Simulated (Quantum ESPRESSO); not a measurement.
# E(q) of MnPd from supercells

Aim: the energy of flat spin spirals of MnPd that close within a few cells.

Main program and level: Quantum ESPRESSO 7.5; LDA; plane waves with GBRV 1.5 LDA potentials, no spin-orbit coupling, flat spiral in a supercell.

Report form: the programs' logs are mostly left out.

### Step 1. Starting point

Symmetry: Pm-3m, No. 221, cubic system. The conventional cell has a = 3.110 Å, b = 3.110 Å, c = 3.110 Å, α = 90.00°, β = 90.00°, γ = 90.00°. Mn has 8 Pd at 2.69 Å nearest. Nearest to Pd lie 8 Mn at 2.69 Å. Farther neighbours are not listed.

Structure file:

```cif
data_structure
_symmetry_space_group_name_H-M 'P 1'
_symmetry_Int_Tables_number 1
_cell_length_a 3.1101
_cell_length_b 3.1101
_cell_length_c 3.1101
_cell_angle_alpha 90.000
_cell_angle_beta 90.000
_cell_angle_gamma 90.000
_cell_volume 30.08
loop_
_atom_site_label
_atom_site_type_symbol
_atom_site_fract_x
_atom_site_fract_y
_atom_site_fract_z
_atom_site_occupancy
Mn1 Mn 0.00000 0.00000 0.00000 1
Pd2 Pd 0.50000 0.50000 0.50000 1
```

The cell comes from Materials Project 2023-11-01, a database of computed structures, and need not be the stable phase.

### Step 2. Parallel moments, one cell

pw.in reads:

```
&CONTROL
  calculation = 'scf'
  prefix = 'pwscf'
  outdir = './tmp'
  pseudo_dir = './pseudo'
  disk_io = 'nowf'
/
&SYSTEM
  ibrav = 0
  nat = 2
  ntyp = 2
  ecutwfc = 34
  ecutrho = 238
  nbnd = 46
  occupations = 'smearing'
  smearing = 'fd'
  degauss = 0.00734986
  noncolin = .true.
  starting_magnetization(1) = 0.2333
  angle1(1) = 90
  angle2(1) = 0
  starting_magnetization(2) = 0
/
&ELECTRONS
  conv_thr = 2d-08
  electron_maxstep = 150
  mixing_beta = 0.3
/
ATOMIC_SPECIES
Mn     54.9380 mn_lda_v1.5.uspp.F.UPF
Pd    106.4200 pd_lda_v1.4.uspp.F.UPF
CELL_PARAMETERS angstrom
   3.1101250800    0.0000000000    0.0000000000
   0.0000000000    3.1101250800    0.0000000000
   0.0000000000    0.0000000000    3.1101250800
ATOMIC_POSITIONS crystal
Mn      0.0000000000    0.0000000000    0.0000000000
Pd      0.5000000000    0.5000000000    0.5000000000
K_POINTS automatic
12 6 6 0 0 0
```

Launch:

```sh
> OMP_NUM_THREADS=1 mpirun -n 4 pw.x -nk 4 -in pw.in > pw.out
```

Run time: 31 s. Hardware: 4 MPI ranks of Arm Neoverse V2, shared host; peak memory 0.38 GiB.

Spin moment in the atom's sphere by atom:

| atom | x (μB) | y (μB) | z (μB) | size |
| --- | --- | --- | --- | --- |
| Mn1 | 3.85 | 0.00 | 0.00 | 3.85 |
| Pd2 | 0.35 | 0.00 | 0.00 | 0.35 |

This step gave:

- smearing term TS: 0.03922 eV
- magnetization: 4.367, 0, 0 μB
- absolute magnetization: 4.405 μB
- final state: ferromagnetic

### Step 3. One turn in 2 cells along the input cell's a

Neighbouring cells are turned by 180° in the xy plane; the cell holds 4 atoms.

pw.in reads:

```
&CONTROL
  calculation = 'scf'
  prefix = 'pwscf'
  outdir = './tmp'
  pseudo_dir = './pseudo'
  disk_io = 'nowf'
/
&SYSTEM
  ibrav = 0
  nat = 4
  ntyp = 4
  ecutwfc = 34
  ecutrho = 238
  nbnd = 82
  occupations = 'smearing'
  smearing = 'fd'
  degauss = 0.00734986
  noncolin = .true.
  starting_magnetization(1) = 0.2333
  angle1(1) = 90
  angle2(1) = 0
  starting_magnetization(2) = 0.2333
  angle1(2) = 90
  angle2(2) = 180
  starting_magnetization(3) = 0
  starting_magnetization(4) = 0
/
&ELECTRONS
  conv_thr = 4d-08
  electron_maxstep = 150
  mixing_beta = 0.3
/
ATOMIC_SPECIES
Mn1    54.9380 mn_lda_v1.5.uspp.F.UPF
Mn2    54.9380 mn_lda_v1.5.uspp.F.UPF
Pd1   106.4200 pd_lda_v1.4.uspp.F.UPF
Pd2   106.4200 pd_lda_v1.4.uspp.F.UPF
CELL_PARAMETERS angstrom
   6.2202501600    0.0000000000    0.0000000000
   0.0000000000    3.1101250800    0.0000000000
   0.0000000000    0.0000000000    3.1101250800
ATOMIC_POSITIONS crystal
Mn1     0.0000000000    0.0000000000    0.0000000000
Mn2     0.5000000000    0.0000000000    0.0000000000
Pd1     0.2500000000    0.5000000000    0.5000000000
Pd2     0.7500000000    0.5000000000    0.5000000000
K_POINTS automatic
6 6 6 0 0 0
```

It took 61 s on 4 MPI ranks; peak memory 0.55 GiB; 4 min of CPU time.

Spin moment in the atom's sphere by atom:

```csv
atom,x (μB),y (μB),z (μB),size
Mn1,3.80,0.00,0.00,3.80
Mn2,-3.80,0.00,0.00,3.80
Pd3,0.00,0.00,0.00,0.00
Pd4,0.00,0.00,0.00,0.00
```

Numbers from this step:

* smearing term TS: 0.09910 eV
* magnetization: 0, 0, 0 μB
* absolute magnetization: 8.122 μB
* final state: antiferromagnetic

### Step 4. One turn in 3 cells along the input cell's a

Neighbouring cells are turned by 120° in the xy plane; the cell holds 6 atoms.

pw.in reads:

```
&CONTROL
  calculation = 'scf'
  prefix = 'pwscf'
  outdir = './tmp'
  pseudo_dir = './pseudo'
  disk_io = 'nowf'
/
&SYSTEM
  ibrav = 0
  nat = 6
  ntyp = 6
  ecutwfc = 34
  ecutrho = 238
  nbnd = 118
  occupations = 'smearing'
  smearing = 'fd'
  degauss = 0.00734986
  noncolin = .true.
  starting_magnetization(1) = 0.2333
  angle1(1) = 90
  angle2(1) = 0
  starting_magnetization(2) = 0.2333
  angle1(2) = 90
  angle2(2) = 120
  starting_magnetization(3) = 0.2333
  angle1(3) = 90
  angle2(3) = -120
  starting_magnetization(4) = 0
  starting_magnetization(5) = 0
  starting_magnetization(6) = 0
/
&ELECTRONS
  conv_thr = 6d-08
  electron_maxstep = 150
  mixing_beta = 0.3
/
ATOMIC_SPECIES
Mn1    54.9380 mn_lda_v1.5.uspp.F.UPF
Mn2    54.9380 mn_lda_v1.5.uspp.F.UPF
Mn3    54.9380 mn_lda_v1.5.uspp.F.UPF
Pd1   106.4200 pd_lda_v1.4.uspp.F.UPF
Pd2   106.4200 pd_lda_v1.4.uspp.F.UPF
Pd3   106.4200 pd_lda_v1.4.uspp.F.UPF
CELL_PARAMETERS angstrom
   9.3303752400    0.0000000000    0.0000000000
   0.0000000000    3.1101250800    0.0000000000
   0.0000000000    0.0000000000    3.1101250800
ATOMIC_POSITIONS crystal
Mn1     0.0000000000    0.0000000000    0.0000000000
Mn2     0.3333333333    0.0000000000    0.0000000000
Mn3     0.6666666667    0.0000000000    0.0000000000
Pd1     0.1666666667    0.5000000000    0.5000000000
Pd2     0.5000000000    0.5000000000    0.5000000000
Pd3     0.8333333333    0.5000000000    0.5000000000
K_POINTS automatic
4 6 6 0 0 0
```

Elapsed: 5.9 min, on 4 MPI ranks; peak memory 1.2 GiB.

Spin moment in the atom's sphere by atom:

```csv
atom,x (μB),y (μB),z (μB),size
Mn1,3.81,0.00,0.00,3.81
Mn2,-1.91,3.30,0.00,3.81
Mn3,-1.91,-3.30,0.00,3.81
Pd4,0.08,0.14,0.00,0.16
Pd5,-0.16,0.00,0.00,0.16
Pd6,0.08,-0.14,0.00,0.16
```

Read from the output:

* smearing term TS: 0.1433 eV
* magnetization: 0, 0, 0 μB
* absolute magnetization: 12.58 μB
* final state: non-collinear

Valence density in the ac plane at fractional y = 0.000, with atoms of Mn within 0.2 Å of it. It is the smooth field of the valence electrons, not physical close to the nuclei.

Values in e/Å³, 5 rows by 16 columns, each cell a mean:
```
 9  1  0  0  4 11  3  0  0  1 11  6  0  0  1  8
 0  0  0  0  0  1  0  0  0  0  0  0  0  0  0  0
 0  0  0  0  0  0  0  0  0  0  0  0  0  0  0  0
 1  0  0  0  0  1  0  0  0  0  1  1  0  0  0  1
11  1  0  0  5 13  3  0  0  2 12  8  0  0  1  9
```
Columns run along a (9.3 Å), rows up along c (3.1 Å). Atoms in or near the plane, at fractional coordinates: Mn at (0.00, 0.00), Mn at (0.33, 0.00), Mn at (0.67, 0.00).

### Step 5. One turn in 4 cells along the input cell's a

Neighbouring cells are turned by 90° in the xy plane; the cell holds 8 atoms.

pw.in reads:

```
&CONTROL
  calculation = 'scf'
  prefix = 'pwscf'
  outdir = './tmp'
  pseudo_dir = './pseudo'
  disk_io = 'nowf'
/
&SYSTEM
  ibrav = 0
  nat = 8
  ntyp = 8
  ecutwfc = 34
  ecutrho = 238
  nbnd = 154
  occupations = 'smearing'
  smearing = 'fd'
  degauss = 0.00734986
  noncolin = .true.
  starting_magnetization(1) = 0.2333
  angle1(1) = 90
  angle2(1) = 0
  starting_magnetization(2) = 0.2333
  angle1(2) = 90
  angle2(2) = 90
  starting_magnetization(3) = 0.2333
  angle1(3) = 90
  angle2(3) = 180
  starting_magnetization(4) = 0.2333
  angle1(4) = 90
  angle2(4) = -90
  starting_magnetization(5) = 0
  starting_magnetization(6) = 0
  starting_magnetization(7) = 0
  starting_magnetization(8) = 0
/
&ELECTRONS
  conv_thr = 8d-08
  electron_maxstep = 150
  mixing_beta = 0.3
/
ATOMIC_SPECIES
Mn1    54.9380 mn_lda_v1.5.uspp.F.UPF
Mn2    54.9380 mn_lda_v1.5.uspp.F.UPF
Mn3    54.9380 mn_lda_v1.5.uspp.F.UPF
Mn4    54.9380 mn_lda_v1.5.uspp.F.UPF
Pd1   106.4200 pd_lda_v1.4.uspp.F.UPF
Pd2   106.4200 pd_lda_v1.4.uspp.F.UPF
Pd3   106.4200 pd_lda_v1.4.uspp.F.UPF
Pd4   106.4200 pd_lda_v1.4.uspp.F.UPF
CELL_PARAMETERS angstrom
  12.4405003200    0.0000000000    0.0000000000
   0.0000000000    3.1101250800    0.0000000000
   0.0000000000    0.0000000000    3.1101250800
ATOMIC_POSITIONS crystal
Mn1     0.0000000000    0.0000000000    0.0000000000
Mn2     0.2500000000    0.0000000000    0.0000000000
Mn3     0.5000000000    0.0000000000    0.0000000000
Mn4     0.7500000000    0.0000000000    0.0000000000
Pd1     0.1250000000    0.5000000000    0.5000000000
Pd2     0.3750000000    0.5000000000    0.5000000000
Pd3     0.6250000000    0.5000000000    0.5000000000
Pd4     0.8750000000    0.5000000000    0.5000000000
K_POINTS automatic
3 6 6 0 0 0
```

Wall time 10 min (4 MPI ranks); peak memory 1.6 GiB.

Read from the output:

| Property | Result |
| --- | --- |
| smearing term TS | 0.1745 eV |
| magnetization | 0, 0, 0 μB |
| absolute magnetization | 17.08 μB |
| final state | non-collinear |
| largest moment | 3.824 μB |

### Step 6. A faulty input

One input was spoiled on purpose, to see how the program answers.

pw.in reads:

```
&CONTROL
  calculation = 'scf'
  prefix = 'pwscf'
  outdir = './tmp'
  pseudo_dir = './pseudo'
  disk_io = 'nowf'
/
&SYSTEM
  ibrav = 0
  nat = 2
  ntyp = 2
  ecutwfc = 34
  ecutrho = 238
  nbnd = 24
  occupations = 'smearing'
  smearing = 'fd'
  degauss = 0.29399458
  nspin = 2
  starting_magnetization(1) = 0.2333
  starting_magnetization(2) = 0
/
&ELECTRONS
  conv_thr = 2d-08
  electron_maxstep = 60
  mixing_beta = 0.3
/
ATOMIC_SPECIES
Mn     54.9380 mn_lda_v1.5.uspp.F.UPF
Pd    106.4200 pd_lda_v1.4.uspp.F.UPF
CELL_PARAMETERS angstrom
   3.1101250800    0.0000000000    0.0000000000
   0.0000000000    3.1101250800    0.0000000000
   0.0000000000    0.0000000000    3.1101250800
ATOMIC_POSITIONS crystal
Mn      0.0000000000    0.0000000000    0.0000000000
Pd      0.5000000000    0.5000000000    0.5000000000
K_POINTS automatic
6 6 6 0 0 0
```

The job ended after 4 s (4 MPI ranks; peak memory 0.25 GiB; 15 s of CPU time).

Convergence was reached, yet the input spoils the result.

The fault in the input: a smearing of electronvolts.

### Step 7. E(q)

Spirals:

```
q along the reciprocal vector  energy less that at q = 0 (meV a seeded atom)  largest site moment (μB)  typed angles kept  CPU time (s)
                            0                                              0                     3.853                yes         125.4
                         0.25                                          -11.9                     3.824                yes          2438
                       0.3333                                         -13.27                     3.811                yes          1418
                          0.5                                         -15.04                     3.797                yes         242.7
```

Table of energy less that at q = 0, self-consistent by path:

```
path (Å⁻¹)  energy less that at q = 0, self-consistent (meV a seeded atom)
     0.000                                                               0
     0.505                                                           -11.9
     0.673                                                           -13.3
     1.010                                                           -15.0
```

### Step 8. Outcome

```yaml
lowest_point: q = 0.5 along a*, -15.0 meV a seeded atom
highest_point: q = 0, 0 meV a seeded atom
```

In words: The state at q = 0.5 lies 15 meV a seeded atom under the parallel one, with neighbouring cells opposed. The moment changes by 1.5 % between the spirals. The cell of 4 repeats took 19 times the CPU time of the single cell, though its mesh is shorter in proportion. Here a and a* are vectors of the cell in the input, which need not be the conventional cell, and only this direction was probed. The mesh is coarse, so differences of some ten meV can be noise in a metal. Energies are free energies at an electronic temperature of 1160 K, which lowers moments and differences where the moments are itinerant. The cutoff lies under the 40 Ry that these files are usually run at.

[Logs and program files are shortened in this print: banners, set-up blocks, solver, clock and traceback lines can be left out without a mark of their own.]

[Logs are printed without paths, hosts, clocks, repeated set-up lines and the standing remarks that a program may print on its own settings, such as how far it seeks lower states.]

[Hosts, paths, dates, database ids (printed as entryN), source tags and the programs' standing remarks are cut or masked in the printed files.]

[Where a cell is said to come from a database of computed structures, the database is the Materials Project.]
